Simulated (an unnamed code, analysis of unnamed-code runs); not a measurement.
# Si (Fd-3m): O_Si (A centre), q = 0

How does the lattice of Si (Fd-3m) respond to O_Si (A centre) at charge 0, and which states lie at the filling edge? The model is a cell of 64 host atoms with 1 Si taken out and 1 O put in.

Method: plane-wave PAW DFT, PBE; relaxation and single points of a defect supercell, in the unnamed code.

**1. The structure**

The cell holds 64 atoms: 63 Si and 1 O. Cell: a = 10.940 Å, b = 10.940 Å, c = 10.940 Å, α = 90.0°, β = 90.0°, γ = 90.0°. It derives from Si (space group Fd-3m). Nearest the centre at fractional (0.500, 0.500, 0.500): O57 at 0.00 Å, Si16 at 2.37 Å, Si38 at 2.37 Å, Si23 at 2.37 Å, Si61 at 2.37 Å, Si28 at 3.87 Å, Si19 at 3.87 Å, Si12 at 3.87 Å.

As a file:

```xyz
64
Lattice="10.9396 0.0000 0.0000 0.0000 10.9396 0.0000 0.0000 0.0000 10.9396" Properties=species:S:1:pos:R:3 pbc="T T T"
Si    0.0000    0.0000    0.0000
Si    0.0000    2.7349    2.7349
Si    2.7349    0.0000    2.7349
Si    2.7349    2.7349    0.0000
Si    1.3675    1.3675    1.3675
Si    1.3675    4.1024    4.1024
Si    4.1024    1.3675    4.1024
Si    4.1024    4.1024    1.3675
Si    0.0000    0.0000    5.4698
Si    0.0000    2.7349    8.2047
Si    2.7349    0.0000    8.2047
Si    2.7349    2.7349    5.4698
Si    1.3675    1.3675    6.8373
Si    1.3675    4.1024    9.5722
Si    4.1024    1.3675    9.5722
Si    4.1024    4.1024    6.8373
Si    0.0000    5.4698    0.0000
Si    0.0000    8.2047    2.7349
Si    2.7349    5.4698    2.7349
Si    2.7349    8.2047    0.0000
Si    1.3675    6.8373    1.3675
Si    1.3675    9.5722    4.1024
Si    4.1024    6.8373    4.1024
Si    4.1024    9.5722    1.3675
Si    0.0000    5.4698    5.4698
Si    0.0000    8.2047    8.2047
Si    2.7349    5.4698    8.2047
Si    2.7349    8.2047    5.4698
Si    1.3675    6.8373    6.8373
Si    1.3675    9.5722    9.5722
Si    4.1024    6.8373    9.5722
Si    4.1024    9.5722    6.8373
Si    5.4698    0.0000    0.0000
Si    5.4698    2.7349    2.7349
Si    8.2047    0.0000    2.7349
Si    8.2047    2.7349    0.0000
Si    6.8373    1.3675    1.3675
Si    6.8373    4.1024    4.1024
Si    9.5722    1.3675    4.1024
Si    9.5722    4.1024    1.3675
Si    5.4698    0.0000    5.4698
Si    5.4698    2.7349    8.2047
Si    8.2047    0.0000    8.2047
Si    8.2047    2.7349    5.4698
Si    6.8373    1.3675    6.8373
Si    6.8373    4.1024    9.5722
Si    9.5722    1.3675    9.5722
Si    9.5722    4.1024    6.8373
Si    5.4698    5.4698    0.0000
Si    5.4698    8.2047    2.7349
Si    8.2047    5.4698    2.7349
Si    8.2047    8.2047    0.0000
Si    6.8373    6.8373    1.3675
Si    6.8373    9.5722    4.1024
Si    9.5722    6.8373    4.1024
Si    9.5722    9.5722    1.3675
O     5.4698    5.4698    5.4698
Si    5.4698    8.2047    8.2047
Si    8.2047    5.4698    8.2047
Si    8.2047    8.2047    5.4698
Si    6.8373    6.8373    6.8373
Si    6.8373    9.5722    9.5722
Si    9.5722    6.8373    9.5722
Si    9.5722    9.5722    6.8373
```

Known beforehand: the electronic dielectric constant, 12.98, and the static one, 12.98, from a response run on this crystal (DFPT, PBE) at that run's own cell.

The cell's shortest repeat is 10.9 Å.

The run is spin-polarised, with the moment locked to 2 μB.

**2. Geometry, PBE**

Random displacements of about 0.3 Å break the site symmetry at the start, so that the relaxation can reach a distorted minimum if there is one. Forces are taken at the zone centre alone. The moment is locked at 2 μB to get this spin state; other moments, where tried, are runs of their own.

Input file q0_M2.relax_smeared/input.yaml:

```yaml
crystal:
  lattice:
    - [5.46982097, 0.0, 0.0]
    - [0.0, 5.46982097, 0.0]
    - [0.0, 0.0, 5.46982097]
  atoms:
    - { symbol: Si, position: [0.0, 0.0, 0.0] }
    - { symbol: Si, position: [0.0, 0.5, 0.5] }
    - { symbol: Si, position: [0.5, 0.0, 0.5] }
    - { symbol: Si, position: [0.5, 0.5, 0.0] }
    - { symbol: Si, position: [0.25, 0.25, 0.25] }
    - { symbol: Si, position: [0.25, 0.75, 0.75] }
    - { symbol: Si, position: [0.75, 0.25, 0.75] }
    - { symbol: Si, position: [0.75, 0.75, 0.25] }
  supercell: [2, 2, 2]
  defects: [{ substitution: { at: 56, symbol: O } }]
basis:
  ecutwfc: 420
  xc_grid: 2
hamiltonian:
  xc: pbe
kpoints:
  mp_grid: { grid: [1, 1, 1] }
magnetization:
  spin_polarized: true
  initial_magnetization: 2
  spin_locking: { lock_magnetization: hard }
scf:
  occupations: { method: fermi_dirac, width: 0.01 }
  max_iter: 80
output:
  forces: true
  charged_corrections: { epsilon: 12.98, static_epsilon: 12.98 }
relax:
  f_tol: 0.01
  max_steps: 80
  random_displacement: { amplitude: 0.3, seed: 3810 }
checkpoint:
  write: "../q0_M2.relax_smeared.run"
  compress: false
  write_wavefunctions: true
  write_every: 100000
```

The run is started by

```
dft run input.yaml --threads 4 --pin off --max-ram 8478MiB --backend cpu --events-out ev --progress --plain --runs-dir out
```

Numbers of over 12 decimals in the logs are rounded to 6 here.

The program printed:

```text
[... repeated set-up lines and file paths are left out, and long positions are rounded to six places ...]
Engine: dft, aarch64-unknown-linux-gnu
Pseudopotentials: kind: paw
Pseudopotential: Si, paw, valence charge 4, recommended cutoff 420 eV (normal), Si.paw
Pseudopotential: O, paw, valence charge 6, recommended cutoff 420 eV (normal), O.paw
Functional definition: PBE
  parameter kappa = 0.804
  parameter beta = 0.066725
  exchange = pbe_x(kappa = kappa, mu = beta*pi^2/3)
  correlation = pbe_c(beta = beta)
Crystal: 64 atoms, lattice volume = 1309.210 Å³
Basis set: ecut = 420 eV, 25677 PW (Γ), exchange–correlation on 150×150×150 points (8 copies of the dense FFT grid, shifted against one another)
Bands: 194, of which v1, the nominal top of the filled ones, is band 129 counted from 1 (128 counted from 0)
Symmetry: 1 space group operations
k-points: 1
Non-local potential: Si, projectors of the file, l = 0: 2, l = 1: 2, l = 2: 2
Non-local potential: O, projectors of the file, l = 0: 2, l = 1: 2, l = 2: 1
PAW form: soft (Blöchl's): semilocal exchange-correlation on the pseudo side does not see the compensation charge
PAW one-centre angular grid: Si, 110 points (default); XC on 64 Gauss nodes
PAW one-centre angular grid: O, 110 points (default); XC on 64 Gauss nodes
Initial density: superposition of atomic densities (chi_scale 0.1, normalization cell, long waves kept (reshape's long-wave potential 0.64 eV rms))
Starting moments: Σ|m| = 2 μB on 64 of 64 sites
Initial wavefunctions: pseudopotential atomic-orbital guess
Functional: x = pbe(κ = 0.804, μ = 0.219515), c = pbe(β = 0.066725)
SCF iter   1: F=—  HF=-40613.038172 eV  |F-HF|=—  |Δ(HF+E_count)|=         —  Δρ=4.78e-2 (↑4.78e-2 ↓4.75e-2)  dr2=3.45e2  dr2_m=8.48e-3  M=2.000 μB ∫|m|=2.000 μB  β_m=0.30  ethr=3.10e-3  ⟨swp⟩=6.0  Hψ=1822  notcnv=0  defer=70
preconditioner: auto → Resta (q_TF=auto, 2.081 Å⁻¹)  ε∞=5.5  [insulator: Δε(μ)=0.054 eV  Ē_g=7.793 eV  σ=0.010 eV  W_gap=0.87  n_scr=202 (ndim 8)  ℏωp=16.5 eV  f_vac=0.000  D(μ)=12.23/eV (n_scr^D=56)  ε∞_Penn≈5.5]
spin=Collinear: Resta preconditioning applied to the charge; magnetization (m = ρ↑ − ρ↓) channel mixes plain (no charge-response kernel on spin).
SCF iter   2: F=—  HF=-40593.059838 eV  |F-HF|=—  |Δ(HF+E_count)|=    2.00e1  Δρ=3.00e-2 (↑2.98e-2 ↓3.00e-2)  dr2=4.76e1  dr2_m=1.11e-2  M=2.000 μB ∫|m|=2.003 μB  β_m=0.28  ethr=3.10e-3  ⟨swp⟩=8.0  Hψ=1662  notcnv=0  defer=113
SCF iter   3: F=—  HF=-40585.621787 eV  |F-HF|=—  |Δ(HF+E_count)|=    7.44e0  Δρ=1.65e-2 (↑1.63e-2 ↓1.65e-2)  dr2=1.46e1  dr2_m=6.99e-3  M=2.000 μB ∫|m|=2.011 μB  β_m=0.55  ethr=3.10e-3  ⟨swp⟩=5.5  Hψ=906  notcnv=0  defer=110
SCF iter   4: F=—  HF=-40583.857119 eV  |F-HF|=—  |Δ(HF+E_count)|=    1.76e0  Δρ=1.34e-2 (↑1.27e-2 ↓1.34e-2)  dr2=1.75e1  dr2_m=7.10e-3  M=2.000 μB ∫|m|=2.061 μB  β_m=0.72  ethr=3.10e-3  ⟨swp⟩=5.0  Hψ=863  notcnv=0  defer=109
SCF iter   5: F=—  HF=-40582.748607 eV  |F-HF|=—  |Δ(HF+E_count)|=    1.11e0  Δρ=5.22e-3 (↑4.72e-3 ↓5.22e-3)  dr2=1.68e0  dr2_m=3.06e-3  M=2.000 μB ∫|m|=2.151 μB  β_m=0.60  ethr=3.10e-3  ⟨swp⟩=4.0  Hψ=784  notcnv=0  defer=109
SCF iter   6: F=—  HF=-40582.502151 eV  |F-HF|=—  |Δ(HF+E_count)|=   2.46e-1  Δρ=1.77e-3 (↑1.39e-3 ↓1.77e-3)  dr2=1.71e-1  dr2_m=1.62e-3  M=2.000 μB ∫|m|=2.171 μB  β_m=0.77  ethr=6.51e-4  ⟨swp⟩=4.5  Hψ=761  notcnv=0  defer=104
SCF iter   7: F=—  HF=-40582.496097 eV  |F-HF|=—  |Δ(HF+E_count)|=   6.05e-3  Δρ=6.74e-4 (↑6.74e-4 ↓6.62e-4)  dr2=9.90e-2  dr2_m=2.15e-4  M=2.000 μB ∫|m|=2.191 μB  β_m=0.87  ethr=6.62e-5  ⟨swp⟩=3.5  Hψ=662  notcnv=0  defer=106
SCF iter   8: F=—  HF=-40582.491975 eV  |F-HF|=—  |Δ(HF+E_count)|=   4.12e-3  Δρ=4.41e-4 (↑3.83e-4 ↓4.41e-4)  dr2=2.59e-2  dr2_m=2.81e-5  M=2.000 μB ∫|m|=2.207 μB  β_m=0.77  ethr=3.84e-5  ⟨swp⟩=4.0  Hψ=499  notcnv=0  defer=106
SCF iter   9: F=—  HF=-40582.490456 eV  |F-HF|=—  |Δ(HF+E_count)|=   1.52e-3  Δρ=3.59e-4 (↑3.11e-4 ↓3.59e-4)  dr2=1.09e-2  dr2_m=1.56e-5  M=2.000 μB ∫|m|=2.209 μB  β_m=0.80  ethr=1.00e-5  ⟨swp⟩=3.0  Hψ=322  notcnv=0  defer=106
SCF iter  10: F=—  HF=-40582.489542 eV  |F-HF|=—  |Δ(HF+E_count)|=   9.14e-4  Δρ=1.76e-4 (↑1.45e-4 ↓1.76e-4)  dr2=2.52e-3  dr2_m=6.54e-6  M=2.000 μB ∫|m|=2.208 μB  β_m=0.89  ethr=4.22e-6  ⟨swp⟩=2.0  Hψ=364  notcnv=0  defer=106
SCF iter  11: F=—  HF=-40582.489269 eV  |F-HF|=—  |Δ(HF+E_count)|=   2.74e-4  Δρ=1.74e-5 (↑1.74e-5 ↓1.52e-5)  dr2=5.23e-5  dr2_m=5.54e-7  M=2.000 μB ∫|m|=2.206 μB  β_m=0.84  ethr=9.75e-7  ⟨swp⟩=2.5  Hψ=541  notcnv=0  defer=106
SCF iter  12: F=—  HF=-40582.488638 eV  |F-HF|=—  |Δ(HF+E_count)|=   6.31e-4  Δρ=7.48e-6 (↑7.48e-6 ↓6.58e-6)  dr2=7.97e-6  dr2_m=1.20e-7  M=2.000 μB ∫|m|=2.205 μB  β_m=0.81  ethr=2.03e-8  ⟨swp⟩=3.0  Hψ=538  notcnv=0  defer=106
SCF iter  13: F=—  HF=-40582.488638 eV  |F-HF|=—  |Δ(HF+E_count)|=   3.14e-7  Δρ=3.24e-6 (↑3.24e-6 ↓2.72e-6)  dr2=1.07e-6  dr2_m=1.90e-8  M=2.000 μB ∫|m|=2.205 μB  β_m=0.76  ethr=9.69e-10  ⟨swp⟩=5.0  Hψ=980  notcnv=0
SCF iter  14: F=-40582.488638 eV  HF=-40582.488638 eV  |F-HF|=9.83e-8  |Δ(HF+E_count)|=   7.53e-8  Δρ=1.33e-6 (↑1.09e-6 ↓1.33e-6)  dr2=1.44e-7  dr2_m=2.64e-9  M=2.000 μB ∫|m|=2.205 μB  ethr=4.15e-10  ⟨swp⟩=4.0  Hψ=916  notcnv=0
SCF 1 converged in 14 iterations: F = -40582.488638 eV  dr2 = 1.44e-7
  greatest PAW one-centre occupation: 0.881 electrons in one spin orbital (limit 2), on the O atom at site 56 (counted from 0), in its partial waves of l = 0
relax step   1: F+E_penalty+E_count = -40582.48863811 eV  Δ(F+E_penalty+E_count) = +0.000e0 eV  max|allowed force component| = 8.492e0 eV/Å  Δτ_max = 0.0000 Å  (14 SCF iters, dr2 threshold 2.50e-6 eV, accepted)
[... the SCF cycles and remarks between the steps are left out from here to the last step ...]
relax step   2: F+E_penalty+E_count = -40606.32664332 eV  Δ(F+E_penalty+E_count) = -2.384e1 eV  max|allowed force component| = 3.031e0 eV/Å  Δτ_max = 0.1946 Å  (8 SCF iters, dr2 threshold 1.00e-4 eV, accepted)
relax step   3: F+E_penalty+E_count = -40614.07721686 eV  Δ(F+E_penalty+E_count) = -7.751e0 eV  max|allowed force component| = 1.334e0 eV/Å  Δτ_max = 0.1948 Å  (9 SCF iters, dr2 threshold 1.00e-4 eV, accepted)
relax step   4: F+E_penalty+E_count = -40614.96252882 eV  Δ(F+E_penalty+E_count) = -8.853e-1 eV  max|allowed force component| = 1.086e0 eV/Å  Δτ_max = 0.1604 Å  (8 SCF iters, dr2 threshold 1.00e-4 eV, accepted)
relax step   5: F+E_penalty+E_count = -40615.23294418 eV  Δ(F+E_penalty+E_count) = -2.704e-1 eV  max|allowed force component| = 7.921e-1 eV/Å  Δτ_max = 0.2000 Å  (7 SCF iters, dr2 threshold 1.00e-4 eV, accepted)
relax step   6: F+E_penalty+E_count = -40615.35810770 eV  Δ(F+E_penalty+E_count) = -1.252e-1 eV  max|allowed force component| = 9.144e-1 eV/Å  Δτ_max = 0.1999 Å  (6 SCF iters, dr2 threshold 1.00e-4 eV, accepted)
relax step   7: F+E_penalty+E_count = -40615.42694462 eV  Δ(F+E_penalty+E_count) = -6.884e-2 eV  max|allowed force component| = 9.822e-2 eV/Å  Δτ_max = 0.0792 Å  (7 SCF iters, dr2 threshold 1.00e-4 eV, accepted)
relax step   8: F+E_penalty+E_count = -40615.42663706 eV  Δ(F+E_penalty+E_count) = +3.076e-4 eV  max|allowed force component| = 8.803e-2 eV/Å  Δτ_max = 0.0988 Å  (9 SCF iters, dr2 threshold 6.03e-7 eV, rejected (line search))
relax step   9: F+E_penalty+E_count = -40615.43362615 eV  Δ(F+E_penalty+E_count) = -6.682e-3 eV  max|allowed force component| = 2.539e-2 eV/Å  Δτ_max = 0.0494 Å  (9 SCF iters, accepted)
SCF iter   1: F=—  HF=-40615.435128 eV  |F-HF|=—  |Δ(HF+E_count)|=         —  Δρ=1.86e-4 (↑1.68e-4 ↓1.86e-4)  dr2=2.01e-3  dr2_m=2.32e-5  M=2.000 μB ∫|m|=2.195 μB  β_m=0.30  ethr=6.19e-6  ⟨swp⟩=5.0  Hψ=950  notcnv=0  defer=101
SCF iter   2: F=—  HF=-40615.434938 eV  |F-HF|=—  |Δ(HF+E_count)|=   1.90e-4  Δρ=1.27e-4 (↑1.11e-4 ↓1.27e-4)  dr2=6.54e-4  dr2_m=1.19e-5  M=2.000 μB ∫|m|=2.195 μB  β_m=0.51  ethr=7.79e-7  ⟨swp⟩=2.0  Hψ=521  notcnv=0  defer=101
SCF iter   3: F=—  HF=-40615.434819 eV  |F-HF|=—  |Δ(HF+E_count)|=   1.19e-4  Δρ=3.94e-5 (↑3.43e-5 ↓3.94e-5)  dr2=4.95e-5  dr2_m=1.50e-6  M=2.000 μB ∫|m|=2.195 μB  β_m=0.56  ethr=2.53e-7  ⟨swp⟩=2.0  Hψ=544  notcnv=0  defer=101
SCF iter   4: F=—  HF=-40615.434215 eV  |F-HF|=—  |Δ(HF+E_count)|=   6.04e-4  Δρ=1.45e-5 (↑1.26e-5 ↓1.45e-5)  dr2=6.45e-6  dr2_m=2.62e-7  M=2.000 μB ∫|m|=2.195 μB  β_m=0.59  ethr=1.92e-8  ⟨swp⟩=2.0  Hψ=545  notcnv=0  defer=101
SCF iter   5: F=—  HF=-40615.434216 eV  |F-HF|=—  |Δ(HF+E_count)|=   7.93e-7  Δρ=4.03e-6 (↑3.61e-6 ↓4.03e-6)  dr2=6.94e-7  dr2_m=4.18e-8  M=2.000 μB ∫|m|=2.196 μB  β_m=0.66  ethr=2.50e-9  ⟨swp⟩=2.0  Hψ=544  notcnv=0  defer=101
iter 6 did not close the SCF: its close was put off for a magnetic moment that had not settled (scf_convergence_deferred on its scf_iter line)
SCF iter   6: F=-40615.434216 eV  HF=-40615.434216 eV  |F-HF|=6.13e-8  |Δ(HF+E_count)|=   2.99e-7  Δρ=1.49e-6 (↑1.39e-6 ↓1.49e-6)  dr2=7.57e-8  dr2_m=8.22e-9  M=2.000 μB ∫|m|=2.196 μB  β_m=0.83  ethr=3.88e-11  ⟨swp⟩=5.0  Hψ=1172  notcnv=0
iter 7 did not close the SCF: its close was put off for a magnetic moment that had not settled (scf_convergence_deferred on its scf_iter line)
SCF iter   7: F=-40615.434216 eV  HF=-40615.434216 eV  |F-HF|=3.33e-9  |Δ(HF+E_count)|=   8.90e-8  Δρ=4.25e-7 (↑4.06e-7 ↓4.25e-7)  dr2=8.49e-9  dr2_m=8.97e-10  M=2.000 μB ∫|m|=2.196 μB  β_m=0.91  ethr=2.93e-11  ⟨swp⟩=2.0  Hψ=1017  notcnv=0
SCF iter   8: F=-40615.434216 eV  HF=-40615.434216 eV  |F-HF|=1.67e-10  |Δ(HF+E_count)|=   8.75e-9  Δρ=1.57e-7 (↑1.57e-7 ↓1.12e-7)  dr2=1.18e-9  dr2_m=1.29e-10  M=2.000 μB ∫|m|=2.196 μB  ethr=3.29e-12  ⟨swp⟩=1.0  Hψ=949  notcnv=0
SCF 10 converged in 8 iterations: F = -40615.434216 eV  dr2 = 1.18e-9
relax step  10: F+E_penalty+E_count = -40615.43421614 eV  Δ(F+E_penalty+E_count) = -5.900e-4 eV  max|allowed force component| = 4.050e-3 eV/Å  Δτ_max = 0.0141 Å  (8 SCF iters, accepted)
NSCF: frozen V_eff on 1 k-points
the band table was solved once a step of the walk had ended and its energy, with any forces and stress, was formed, with the checks that follow a solve (2157 applications of the Hamiltonian). They found nothing against the state; [...]
SCF converged after 8 iterations
Stability checked in part: among states of this total moment the steps that led to this state did not find it unstable. No probe was made; neither looks for a lower state of another moment (fixed_total_moment; see scf.lower_state_search)
Magnetization: 2.0000 μB (130.0000 up, 128.0000 down)
Absolute magnetization: 2.2013 μB (∫|ρ↑−ρ↓|, with the PAW one-centre terms)
Spin contamination: 0.0134 ħ² per cell (⟨S²⟩ above its minimum at these occupations)
Per-site moments (μB) at R_I (Å): [(0.00579227, 0.976537), (0.011616, 0.974235), (0.00761177, 0.975583), [... 61 left out ...]
Free energy (F): -40615.434216 eV
Harris-Foulkes:  -40615.434216 eV  (|F-HF|=1.67e-10)
Internal energy: -40615.434115 eV  (E = F + TS)
E sigma→0 (E₀):  -40615.434166 eV
Entropy (-TS):   -0.000101 eV (-0.002 meV/atom)
Fermi energy:    6.225979 (↑ 6.580718, ↓ 5.891371) eV
--- Per-component energies (eV) ---
  E_band       = 218.817588
  E_kinetic    = 2711.508332
  E_local      = -2422.765295  (includes V_loc(G=0)·N_el)
  E_nonlocal   = 1672.578759
  E_hartree    = 737.854808
  E_xc         = -3539.743541
  E_vxc        = -3025.129307  (∫ρ·V_xc dr)
  E_paw        = -32464.348479  (= ΣΔE_a)
  E_vpaw       = -193.087404  (= ΣTr[D̂ρ^β])
  E_aug_tail   = 0.002856  (compensation charges beyond the density's cutoff)
  E_ewald      = -7310.521555
  E_smearing   = -0.000101  (= −TS)
  E_closure    = 0.000000  (closes the sum)
  Σ components = -40615.434216   (vs F -40615.434216, Δ=0.00e0)
--- Forces (eV/Å), atoms counted from 1 ---
  atom   1  Si    -0.00121423     0.00095822     0.00016166
  atom   2  Si     0.00000358     0.00101389     0.00277795
  [... 9 atoms left out ...]
  atom  12  Si     0.00080773    -0.00077419     0.00184109
  [... 3 atoms left out ...]
  atom  16  Si     0.00300557    -0.00067400     0.00087810
  [... 2 atoms left out ...]
  atom  19  Si    -0.00288756    -0.00172245     0.00010244
  [... 3 atoms left out ...]
  atom  23  Si     0.00404995     0.00048496    -0.00076965
  [... 4 atoms left out ...]
  atom  28  Si    -0.00192504     0.00121367     0.00075804
  [... 9 atoms left out ...]
  atom  38  Si    -0.00045385    -0.00080827     0.00119622
  [... 3 atoms left out ...]
  atom  42  Si    -0.00104752     0.00059415    -0.00067499
  [... 1 atom left out ...]
  atom  44  Si     0.00114987    -0.00180990     0.00024055
  [... 12 atoms left out ...]
  atom  57  O     -0.00394699     0.00091764    -0.00079291
  [... 3 atoms left out ...]
  atom  61  Si    -0.00002965    -0.00020511     0.00249287
  [... 3 atoms left out ...]
  max |Σ_I F_I| component: 1.38e-5 eV/Å
--- Band table (eV) ---
  k-point 0 ↑: bands = ["-14.1874", "-5.8303", "-4.8852", "-4.8264", [... 186 left out ...] "10.6455", "10.6529", "10.6533", "10.6703"]
  k-point 0 ↓: bands = ["-14.1773", "-5.8039", "-4.8638", "-4.8013", [... 186 left out ...] "10.6648", "10.6676", "10.6784", "10.6855"]
--- Relaxed structure (10 steps of the walk, 9 accepted, 0 SCFs on fresh bases) ---
  F+E_penalty+E_count = -40615.43421614 eV   max|allowed force component| = 4.050e-3 eV/Å
  atoms:
    - { symbol: Si, position: [0.001601, 0.001343, -0.001240] }
    - { symbol: Si, position: [-0.000938, 0.248609, 0.246056] }
    [... 9 atoms left out ...]
    - { symbol: Si, position: [0.249769, 0.251262, 0.496190] }
    [... 3 atoms left out ...]
    - { symbol: Si, position: [0.367304, 0.395340, 0.604806] }
    [... 2 atoms left out ...]
    - { symbol: Si, position: [0.249876, 0.498820, 0.248721] }
    [... 3 atoms left out ...]
    - { symbol: Si, position: [0.367423, 0.607236, 0.392914] }
    [... 4 atoms left out ...]
    - { symbol: Si, position: [0.249880, 0.751404, 0.501348] }
    [... 9 atoms left out ...]
    - { symbol: Si, position: [0.633640, 0.374680, 0.371962] }
    [... 3 atoms left out ...]
    - { symbol: Si, position: [0.500051, 0.265005, 0.735146] }
    [... 1 atom left out ...]
    - { symbol: Si, position: [0.754081, 0.251638, 0.497222] }
    [... 12 atoms left out ...]
    - { symbol: O, position: [0.409134, 0.501170, 0.498763] }
    [... 3 atoms left out ...]
    - { symbol: Si, position: [0.633469, 0.627863, 0.625128] }
    [... 3 atoms left out ...]
```

Elapsed: 2.8 min, on 4 threads of Arm Neoverse V2, shared host; peak memory 1.7 GiB; 9.8 min of CPU time.

Relaxation path:

```csv
step,energy less that of the first step (eV),largest force component (eV/Å)
1,0.0000,8.4921
2,-23.8380,3.0312
3,-31.5886,1.3339
4,-32.4739,1.0855
5,-32.7443,0.7921
6,-32.8695,0.9144
7,-32.9383,0.0982
8,-32.9380,0.0880
9,-32.9450,0.0254
10,-32.9456,0.0040
```

Relaxation step 8 was tried and not accepted.

The atoms that moved most (Å, from the sites as typed, ahead of the random displacement, the mean shift of all atoms taken out):

```csv
atom,dx,dy,dz,length
O57,-0.997,-0.002,0.000,0.997
Si23,-0.086,-0.209,0.209,0.308
Si16,-0.088,0.208,-0.207,0.306
Si50,-0.003,-0.149,0.150,0.212
Si42,-0.003,0.149,-0.149,0.211
Si24,0.049,-0.068,0.068,0.108
Si15,0.049,0.067,-0.067,0.107
Si38,0.091,-0.018,-0.020,0.095
```

The largest force component ends at 0.0041 eV/Å, within the tolerance of 0.01 eV/Å. The energy fell by 32.95 eV, counted from the randomly displaced start.

Neighbours of O57 at the end:

```csv
atom,distance (Å)
Si23,1.702
Si16,1.702
Si61,3.139
Si38,3.142
Si12,3.243
Si19,3.243
Si27,3.244
Si28,3.245
```

Among the atoms that came to bonding distance: Si16–O57 1.70 Å (from 2.37); Si23–O57 1.70 Å (from 2.37).

(Continued in part 2 of 2.)

[Logs are printed without paths, hosts, clocks, repeated set-up lines and the standing remarks that a program may print on its own settings, such as how far it seeks lower states.]

[Hosts, paths, dates, database ids (printed as entryN), source tags and the programs' standing remarks are cut or masked in the printed files.]

[A defect's name tells the site on which it was built; relaxed atoms can leave that site.]

[For some hosts the program warned that the k-mesh of the response run may be too coarse for force constants and the static dielectric constant; such warnings are not shown here.]
